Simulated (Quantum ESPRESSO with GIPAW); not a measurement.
# Solid-state NMR of PF5 by GIPAW

Aim: the magnetic shielding of every site in PF5.

Main program and level: Quantum ESPRESSO with GIPAW 8.0dev (patched build); DFT, PBEsol, plane-wave PAW (pslibrary 1.0.0 recipes), scalar-relativistic, GIPAW; a patched development version of the program.

### Step 1. Starting point

Symmetry: P6_3/mmc, No. 194, hexagonal system. Conventional cell: a = 5.447 Å, b = 5.447 Å, c = 6.025 Å, α = 90.00°, β = 90.00°, γ = 120.00°. Nearest to P lie 5 F at 1.55 to 1.60 Å. F has 1 P at 1.55 Å nearest. Nearest to F lie 1 P at 1.60 Å. Farther neighbours and most contacts between anions are not listed.

The cell is a computed entry of the Materials Project; it need not be the form that is stable at ambient conditions.

This structure had its atoms relaxed beforehand (DFT, PBEsol, plane-wave PAW (pslibrary 1.0.0 recipes), Quantum ESPRESSO with GIPAW), starting from the database entry, since shieldings follow bond lengths closely.

### Step 2. Self-consistent run

GIPAW is a response on top of the ground state, so the wavefunctions come first. Their errors pass straight into the induced current, hence the tight threshold. No empty states are asked for: the response is solved without them. The mesh has a spacing of 0.45 Å⁻¹ at most. The PAW files were made with ld1.x from the pslibrary 1.0.0 recipes, with GIPAW reconstruction switched on (the recipe of F slightly mended, as the packaged one fails to give a sound file).

scf.in reads:

```
&control
  calculation = 'scf'
  prefix = 'x'
  outdir = './tmp/'
  pseudo_dir = './'
/
&system
  ibrav = 0
  nat = 12
  ntyp = 2
  ecutwfc = 55
  ecutrho = 330
  nbnd = 40
/
&electrons
  conv_thr = 1.0d-10
  mixing_beta = 0.7
  electron_maxstep = 100
/
ATOMIC_SPECIES
  P 30.974 P.pbesol-n-kjpaw_psl.1.0.0-gipaw.UPF
  F 18.998 F.pbesol-n-kjpaw_psl.1.0.0-gipaw.UPF
CELL_PARAMETERS angstrom
  5.44664470 0.00000000 0.00000000
  -2.72332235 4.71693267 0.00000000
  0.00000000 0.00000000 6.02489502
ATOMIC_POSITIONS crystal
  P 0.33333333 0.66666667 0.25000000
  P 0.66666667 0.33333333 0.75000000
  F 0.66228539 0.83114269 0.25000000
  F 0.33771461 0.16885731 0.75000000
  F 0.83114269 0.16885731 0.75000000
  F 0.16885731 0.33771461 0.25000000
  F 0.33333333 0.66666667 0.98386444
  F 0.66666667 0.33333333 0.48386444
  F 0.66666667 0.33333333 0.01613556
  F 0.33333333 0.66666667 0.51613556
  F 0.16885731 0.83114269 0.25000000
  F 0.83114269 0.66228539 0.75000000
K_POINTS automatic
  3 3 3 0 0 0
```

Started as:

```console
> mpirun -np 4 pw.x -nk 4 -in scf.in > scf.out
```

Output:

```text
using ibrav=0 with symmetry is DISCOURAGED, use correct ibrav instead

     bravais-lattice index     =            0
     lattice parameter (alat)  =      10.2927  a.u.
     unit-cell volume          =    1044.5634 (a.u.)^3
     number of atoms/cell      =           12
     number of atomic types    =            2
     number of electrons       =        80.00
     number of Kohn-Sham states=           40
     kinetic-energy cutoff     =      55.0000  Ry
     charge density cutoff     =     330.0000  Ry
     scf convergence threshold =      1.0E-10
     mixing beta               =       0.7000
     number of iterations used =            8  plain     mixing
     Exchange-correlation= SLA-PW-PSX-PSC
                           (   1   4  10   8   0   0   0)
[...]
P                 5.00    30.97400     P ( 1.00)
     F                 7.00    18.99800     F ( 1.00)

     24 Sym. Ops., with inversion, found (12 have fractional translation)
[...]
number of k points=     6
[...]
Dense  grid:   105875 G-vectors     FFT dimensions: (  60,  60,  72)

     Smooth grid:    57611 G-vectors     FFT dimensions: (  50,  50,  54)

     Check: negative core charge=   -0.000003

     Initial potential from superposition of free atoms

     starting charge      79.9997, renormalised to      80.0000
     Starting wfcs are   48 randomized atomic wfcs

     Self-consistent Calculation

     iteration #  1     ecut=    55.00 Ry     beta= 0.70
     Davidson diagonalization with overlap
     ethr =  1.00E-02,  avg # of iterations =  2.0

     total energy              =    -696.41250309 Ry
     estimated scf accuracy    <       1.38174683 Ry

     iteration #  2     ecut=    55.00 Ry     beta= 0.70
     Davidson diagonalization with overlap
     ethr =  1.73E-03,  avg # of iterations =  4.0

     total energy              =    -696.87098547 Ry
     estimated scf accuracy    <       1.18652325 Ry

     iteration #  3     ecut=    55.00 Ry     beta= 0.70
     Davidson diagonalization with overlap
     ethr =  1.48E-03,  avg # of iterations =  2.0

     total energy              =    -697.05144740 Ry
     estimated scf accuracy    <       0.02599400 Ry

[...]
total energy              =    -697.07632897 Ry
[...]
iteration # 12     ecut=    55.00 Ry     beta= 0.70
     Davidson diagonalization with overlap
     ethr =  2.87E-12,  avg # of iterations =  3.0

     total energy              =    -697.07632897 Ry
     estimated scf accuracy    <          4.7E-10 Ry

     iteration # 13     ecut=    55.00 Ry     beta= 0.70
     Davidson diagonalization with overlap
     ethr =  5.92E-13,  avg # of iterations =  2.0

     End of self-consistent calculation
     [one-electron energies left out]

!    total energy              =    -697.07632897 Ry
     total all-electron energy =     -3358.757737 Ry
     estimated scf accuracy    <          7.9E-11 Ry

     The total energy is the sum of the following terms:
     one-electron contribution =    -303.91604596 Ry
     hartree contribution      =     195.09659498 Ry
     xc contribution           =    -103.61048864 Ry
     ewald contribution        =    -295.88337711 Ry
     one-center paw contrib.   =    -188.76301224 Ry

     convergence has been achieved in  13 iterations
[...]
JOB DONE.
```

Run time: 29 s. Hardware: 4 MPI ranks of Arm Neoverse V1, shared host; peak memory 0.87 GiB; 2 min of CPU time.

It converged in 13 cycles to an estimated accuracy of 8e-11 Ry, on 6 irreducible k-points.

### Step 3. Shieldings

The job finds the current that a weak uniform field induces (applied as a long wave, q_gipaw) and the field that this current makes at each nucleus. On atoms with p or d valence electrons much of the paramagnetic part arises close to the nucleus, where the PAW partial waves rebuild the true states. pawproj makes the reconstruction use the PAW data sets' own projectors.

nmr.in reads:

```
&inputgipaw
  job = 'nmr'
  prefix = 'x'
  tmp_dir = './tmp/'
  restart_mode = 'from_scratch'
  verbosity = 'low'
  q_gipaw = 0.01
  spline_ps = .true.
  conv_threshold = 1.0d-11
  use_nmr_macroscopic_shape = .false.
  pawproj(1) = .true.
  pawproj(2) = .true.
/
```

Started as:

```console
> mpirun -np 4 gipaw.x -in nmr.in > nmr.out
```

Output:

```text
[banner, memory and clock lines left out]
[a note of our patched build left out]

     Parallelizing q-star over 1 images

     IMPORTANT: XC functional enforced from input :
     Exchange-correlation= PBESOL
                           (   1   4  10   8   0   0   0)
     Any further DFT definition will be discarded
     Please, verify this is what you really want

     Check: negative core charge=   -0.000003
[...]
WARNING: some symmetry operations do not permute x, y and z, so the susceptibility and the shape term are
     wrong: all shieldings move alike (in wurtzite BN nosym gave 13 and 6 ppm more at 3 and 6 points an axis).
     Run pw.x with nosym, and raise the mesh until the susceptibility stays

     alpha_pv=     47.6169 eV

     spline_ps is .false., expect some extrapolation errors

     q-space interpolation up to    66.00 Rydberg

     GIPAW job: nmr
     NMR macroscopic correction: no
[...]
Computing the magnetic susceptibility     isolve=0    ethr=  0.1000E-10
     Starting from scratch
     k-point #    1 of     6      pool #  1    cpu time:       1.1
[...]
End of magnetic susceptibility calculation

     f-sum rule (1st term):
           -67.1906          0.0000          0.0000
             0.0000        -67.1906         -0.0000
             0.0000         -0.0000        -67.1388

     f-sum rule (2nd term):
            -3.7993          0.0000          0.0000
             0.0000         -3.7993          0.0000
             0.0000          0.0000         -3.8501

     f-sum rule (should be   -70.9635):
           -70.9899          0.0000          0.0000
             0.0000        -70.9899         -0.0000
             0.0000         -0.0000        -70.9889

[... susceptibilities left out ...]
     Contributions to the NMR chemical shifts: -------------------------------

     Macroscopic shape contribution in ppm:                    0.00
             0.0000          0.0000          0.0000
             0.0000          0.0000          0.0000
             0.0000          0.0000          0.0000

     Core contribution in ppm:

     Atom  1  P   pos: ( -0.000000  0.577350  0.276542)  core sigma:         907.87
     Atom  2  P   pos: (  0.500000  0.288675  0.829625)  core sigma:         907.87
     Atom  3  F   pos: (  0.246714  0.719791  0.276542)  core sigma:         305.83
     Atom  4  F   pos: (  0.253286  0.146235  0.829625)  core sigma:         305.83
     Atom  5  F   pos: (  0.746714  0.146235  0.829625)  core sigma:         305.83
     Atom  6  F   pos: (  0.000000  0.292469  0.276542)  core sigma:         305.83
     Atom  7  F   pos: ( -0.000000  0.577350  1.088318)  core sigma:         305.83
     Atom  8  F   pos: (  0.500000  0.288675  0.535235)  core sigma:         305.83
     Atom  9  F   pos: (  0.500000  0.288675  0.017849)  core sigma:         305.83
     Atom 10  F   pos: ( -0.000000  0.577350  0.570932)  core sigma:         305.83
     Atom 11  F   pos: ( -0.246714  0.719791  0.276542)  core sigma:         305.83
     Atom 12  F   pos: (  0.500000  0.573556  0.829625)  core sigma:         305.83

     Bare contribution in ppm:

     Atom  1  P   pos: ( -0.000000  0.577350  0.276542)  bare sigma:         -38.67
[...]
Atom  2  P   pos: (  0.500000  0.288675  0.829625)  bare sigma:         -38.67
[...]
Atom  3  F   pos: (  0.246714  0.719791  0.276542)  bare sigma:          73.33
[...]
Atom  4  F   pos: (  0.253286  0.146235  0.829625)  bare sigma:          73.33
[...]
Atom  5  F   pos: (  0.746714  0.146235  0.829625)  bare sigma:          73.33
[...]
Atom  6  F   pos: (  0.000000  0.292469  0.276542)  bare sigma:          73.33
[...]
Atom  7  F   pos: ( -0.000000  0.577350  1.088318)  bare sigma:          71.53
[...]
Atom  8  F   pos: (  0.500000  0.288675  0.535235)  bare sigma:          71.53
[...]
Atom  9  F   pos: (  0.500000  0.288675  0.017849)  bare sigma:          71.53
[...]
Atom 10  F   pos: ( -0.000000  0.577350  0.570932)  bare sigma:          71.53
[...]
Atom 11  F   pos: ( -0.246714  0.719791  0.276542)  bare sigma:          73.33
[...]
Atom 12  F   pos: (  0.500000  0.573556  0.829625)  bare sigma:          73.33
[...]
Diamagnetic contribution in ppm:

     Atom  1  P   pos: ( -0.000000  0.577350  0.276542)  dia sigma:          -1.98
[...]
Atom  2  P   pos: (  0.500000  0.288675  0.829625)  dia sigma:          -1.98
[...]
Atom  3  F   pos: (  0.246714  0.719791  0.276542)  dia sigma:          42.85
[...]
Atom  4  F   pos: (  0.253286  0.146235  0.829625)  dia sigma:          42.85
[...]
Atom  5  F   pos: (  0.746714  0.146235  0.829625)  dia sigma:          42.85
[...]
Atom  6  F   pos: (  0.000000  0.292469  0.276542)  dia sigma:          42.85
[...]
Atom  7  F   pos: ( -0.000000  0.577350  1.088318)  dia sigma:          43.02
[...]
Atom 11  F   pos: ( -0.246714  0.719791  0.276542)  dia sigma:          42.85
[...]
Atom 12  F   pos: (  0.500000  0.573556  0.829625)  dia sigma:          42.85
[...]
Paramagnetic contribution in ppm:

     Atom  1  P   pos: ( -0.000000  0.577350  0.276542)  para sigma:        -542.37
[...]
Atom  2  P   pos: (  0.500000  0.288675  0.829625)  para sigma:        -542.37
[...]
Atom  3  F   pos: (  0.246714  0.719791  0.276542)  para sigma:          91.81
[...]
Atom  4  F   pos: (  0.253286  0.146235  0.829625)  para sigma:          91.81
[...]
Atom  5  F   pos: (  0.746714  0.146235  0.829625)  para sigma:          91.81
[...]
Atom  6  F   pos: (  0.000000  0.292469  0.276542)  para sigma:          91.81
[...]
Atom  7  F   pos: ( -0.000000  0.577350  1.088318)  para sigma:          85.01
[...]
Atom  8  F   pos: (  0.500000  0.288675  0.535235)  para sigma:          85.01
[...]
Atom  9  F   pos: (  0.500000  0.288675  0.017849)  para sigma:          85.01
[...]
Atom 10  F   pos: ( -0.000000  0.577350  0.570932)  para sigma:          85.01
[...]
Atom 11  F   pos: ( -0.246714  0.719791  0.276542)  para sigma:          91.81
[...]
Atom 12  F   pos: (  0.500000  0.573556  0.829625)  para sigma:          91.81
[...]
Paramagnetic US occ-occ contribution in ppm:

     Atom  1  P   pos: ( -0.000000  0.577350  0.276542)  para_oo sigma:          -4.25
[...]
Atom  2  P   pos: (  0.500000  0.288675  0.829625)  para_oo sigma:          -4.25
[...]
Atom  3  F   pos: (  0.246714  0.719791  0.276542)  para_oo sigma:          -5.16
[...]
Atom  4  F   pos: (  0.253286  0.146235  0.829625)  para_oo sigma:          -5.16
[...]
Atom  5  F   pos: (  0.746714  0.146235  0.829625)  para_oo sigma:          -5.16
[...]
Atom  6  F   pos: (  0.000000  0.292469  0.276542)  para_oo sigma:          -5.16
[...]
Atom  7  F   pos: ( -0.000000  0.577350  1.088318)  para_oo sigma:          -4.68
[...]
Atom  8  F   pos: (  0.500000  0.288675  0.535235)  para_oo sigma:          -4.68
[...]
Atom  9  F   pos: (  0.500000  0.288675  0.017849)  para_oo sigma:          -4.68
[...]
Atom 10  F   pos: ( -0.000000  0.577350  0.570932)  para_oo sigma:          -4.68
[...]
Atom 11  F   pos: ( -0.246714  0.719791  0.276542)  para_oo sigma:          -5.16
[...]
Atom 12  F   pos: (  0.500000  0.573556  0.829625)  para_oo sigma:          -5.16
[...]
Paramagnetic US L_R Q_R contribution in ppm:

     Atom  1  P   pos: ( -0.000000  0.577350  0.276542)  para_lq sigma:           0.49
[...]
Atom  2  P   pos: (  0.500000  0.288675  0.829625)  para_lq sigma:           0.49
[...]
Atom  3  F   pos: (  0.246714  0.719791  0.276542)  para_lq sigma:        -317.42
[...]
Atom  4  F   pos: (  0.253286  0.146235  0.829625)  para_lq sigma:        -317.42
[...]
Atom  5  F   pos: (  0.746714  0.146235  0.829625)  para_lq sigma:        -317.42
[...]
Atom  6  F   pos: (  0.000000  0.292469  0.276542)  para_lq sigma:        -317.42
[...]
Atom  7  F   pos: ( -0.000000  0.577350  1.088318)  para_lq sigma:        -318.60
[...]
Atom  8  F   pos: (  0.500000  0.288675  0.535235)  para_lq sigma:        -318.60
[...]
Atom  9  F   pos: (  0.500000  0.288675  0.017849)  para_lq sigma:        -318.60
[...]
Atom 10  F   pos: ( -0.000000  0.577350  0.570932)  para_lq sigma:        -318.60
[...]
Atom 11  F   pos: ( -0.246714  0.719791  0.276542)  para_lq sigma:        -317.42
[...]
Atom 12  F   pos: (  0.500000  0.573556  0.829625)  para_lq sigma:        -317.42
[...]
Total NMR chemical shifts in ppm: ---------------------------------------
     (adopting the Simpson convention for anisotropy and asymmetry)-----------

     Atom  1  P   pos: ( -0.000000  0.577350  0.276542)  Total sigma:         321.08
           368.5737         -0.0000         -0.0000
            -0.0000        368.5737          0.0000
            -0.0000         -0.0000        226.1016

     P       1    anisotropy:   -142.47    eta:    0.0000
[...]
Atom  2  P   pos: (  0.500000  0.288675  0.829625)  Total sigma:         321.08
[... its tensor is left out ...]
     Atom  3  F   pos: (  0.246714  0.719791  0.276542)  Total sigma:         191.25
           255.9018         81.9865         -0.0000
            81.9865        161.2320         -0.0000
            -0.0000         -0.0000        156.6078

     F       3    anisotropy:    167.98    eta:    0.3814
[...]
Atom  4  F   pos: (  0.253286  0.146235  0.829625)  Total sigma:         191.25
[... its tensor is left out ...]
     Atom  5  F   pos: (  0.746714  0.146235  0.829625)  Total sigma:         191.25
[... its tensor is left out ...]
     Atom  6  F   pos: (  0.000000  0.292469  0.276542)  Total sigma:         191.25
[... its tensor is left out ...]
     Atom  7  F   pos: ( -0.000000  0.577350  1.088318)  Total sigma:         182.09
           123.7384          0.0000          0.0000
             0.0000        123.7384         -0.0000
             0.0000         -0.0000        298.8028

     F       7    anisotropy:    175.06    eta:    0.0000
[...]
Atom  8  F   pos: (  0.500000  0.288675  0.535235)  Total sigma:         182.09
[... its tensor is left out ...]
     Atom  9  F   pos: (  0.500000  0.288675  0.017849)  Total sigma:         182.09
[... its tensor is left out ...]
     Atom 10  F   pos: ( -0.000000  0.577350  0.570932)  Total sigma:         182.09
[... its tensor is left out ...]
     Atom 11  F   pos: ( -0.246714  0.719791  0.276542)  Total sigma:         191.25
[... its tensor is left out ...]
     Atom 12  F   pos: (  0.500000  0.573556  0.829625)  Total sigma:         191.25
[... its tensor is left out ...]
```

The job ended after 3.9 min (4 MPI ranks; peak memory 0.51 GiB; 16 min of CPU time).

The f-sum rule is met to 0.026 of 71.0 (0.04 %). Converged shieldings require that this miss be small, but a small miss does not prove them. gipaw.x warns that with these symmetry operations the susceptibility and the shape term are unreliable; the other terms are not touched.

From the symmetric part of each tensor, with principal values σ11 ≤ σ22 ≤ σ33: σ_iso is their mean, the span is σ33 − σ11 and the skew 3(σ_iso − σ22)/span. (gipaw.x prints an anisotropy in another convention.)

```tsv
site	atom no.	atoms in cell	σ_iso (ppm)	span (ppm)	skew
P	1	2	321.1	142.5	-1.00
F(1)	3	6	191.2	189.3	0.55
F(2)	7	4	182.1	175.1	1.00
```

The macroscopic shape term is switched off. For a spherical sample the valence susceptibility of this run would add about 6 ppm to every site, a rough estimate, since the susceptibility converges slowly and lacks part of the PAW terms, above all in hexagonal and trigonal cells. Differences within the crystal don't depend on it, but shieldings of different compounds can't be compared to better than a few ppm without it.

An axis of order three or more runs through P and F(2), so two principal values coincide and the skew is ±1. In this run the largest span is that of F(1) (site symmetry mm2), with principal values 113.9, 156.6 and 303.2 ppm. On F(1) the most shielded direction lies along its short bond to P: a field along the bond can't mix the bonding orbital with those across it, so the paramagnetic term is smallest there. On F(2) the most shielded direction lies along its short bond to P: a field along the bond can't mix the bonding orbital with those across it, so the paramagnetic term is smallest there.

### Step 4. Sites, surroundings and shifts

Covalently bonded atoms count as neighbours within 1.18 times the sum of their radii. Otherwise a cation's neighbours lie within 1.2 times its shortest bond (1.3 for large cations, each anion's radius taken off where they differ), and an anion's are the cations that count it.

```tsv
site	atom no.	atoms in cell	surroundings	bonds (Å)	σ_iso (ppm)
P	1	2	PF5	1.55 to 1.60	321.1
F(1)	3	6	bound to P	1.552	191.2
F(2)	7	4	bound to P	1.603	182.1
```

The 2 F sites spread over 9.2 ppm in shielding, from F(2) (least shielded) to F(1).

Simulated spectrum: 31P MAS at 40 kHz, 14.1 T (243.2 MHz), lines broadened by 1.2 ppm; the axis counts ppm from the isotropic position of P, as −Δσ; rigid lattice, with dipolar and J couplings left out. Lines over 1.5 % of the strongest (ppm: area): 164.4: 0.02, 0.0: 1.00, -164.4: 0.02. Spinning sidebands lie 164.4 ppm apart.

Simulated spectrum: 19F MAS at 25 kHz, 7.05 T (282.5 MHz), lines broadened by 2 ppm; the axis counts ppm from the isotropic position of F(1), as −Δσ; rigid lattice, with dipolar and J couplings left out. Lines over 1.5 % of the strongest (ppm: area): 97.6: 0.10, 88.5: 0.14, 9.2: 0.66, 0.0: 1.00, -79.3: 0.07, -88.5: 0.10, -167.8: 0.02, -177.0: 0.03. Spinning sidebands lie 88.5 ppm apart.

At this broadening the 2 isotropic lines are resolved; in a real sample the residual dipolar coupling among these abundant spins may hide that.

### Step 5. Other settings and structures

Each row names what was changed: another mesh tests the sampling of the zone; another cutoff tests the basis.

Changes of σ_iso (ppm) against the run above (PBEsol, cutoffs 55 and 330 Ry, mesh 3×3×3, 18 min). Times are CPU times of pw.x and gipaw.x together, on 4 MPI ranks of Arm Neoverse V1, shared host; on a shared host they are rough.

```tsv
run	CPU time	f-sum miss	P	F(1)	F(2)
mesh 4×4×3	23 min	0.025	+0.0	+0.1	+0.1
cutoffs 70 and 420 Ry	24 min	0.0054	+0.1	+0.1	+0.1
```

The largest move is +0.1 ppm, on F(2), from cutoffs 70 and 420 Ry.

### Step 6. Summary of results

| Item | Value |
| --- | --- |
| 31P shielding without shape term | 321.1 ppm |
| 19F shielding without shape term | 182.1, 191.2 ppm |

What this shows: 31P has one site (PF5), with isotropic shielding 321.1 ppm (shape term left out). A shift needs a reference, δ = σ_ref − σ, fixed on measured compounds; for 31P of this kind at this level too few were at hand, or they scattered too widely about a line, so none is given. Going to mesh 4×4×3 changes no isotropic shielding by more than 0.079 ppm, so the main run is converged in that respect. Going to cutoffs 70 and 420 Ry changes no isotropic shielding by more than 0.11 ppm, so the main run is converged in that respect. This build of gipaw.x prints that it is not audited and that its numbers are no references by themselves. It also reports spline_ps as false although the input sets it; why was not traced.

[Banner, clock, file and message-heading lines were taken out of the pw.x and gipaw.x logs.]

[Logs are printed without paths, hosts, clocks, repeated set-up lines and the standing remarks that a program may print on its own settings, such as how far it seeks lower states.]

[Hosts, paths, dates, database ids (printed as entryN), source tags and the programs' standing remarks are cut or masked in the printed files.]

[Where no reference line passes its bar on scatter, no shift is given, so a measured shift of this compound may stand uncompared.]
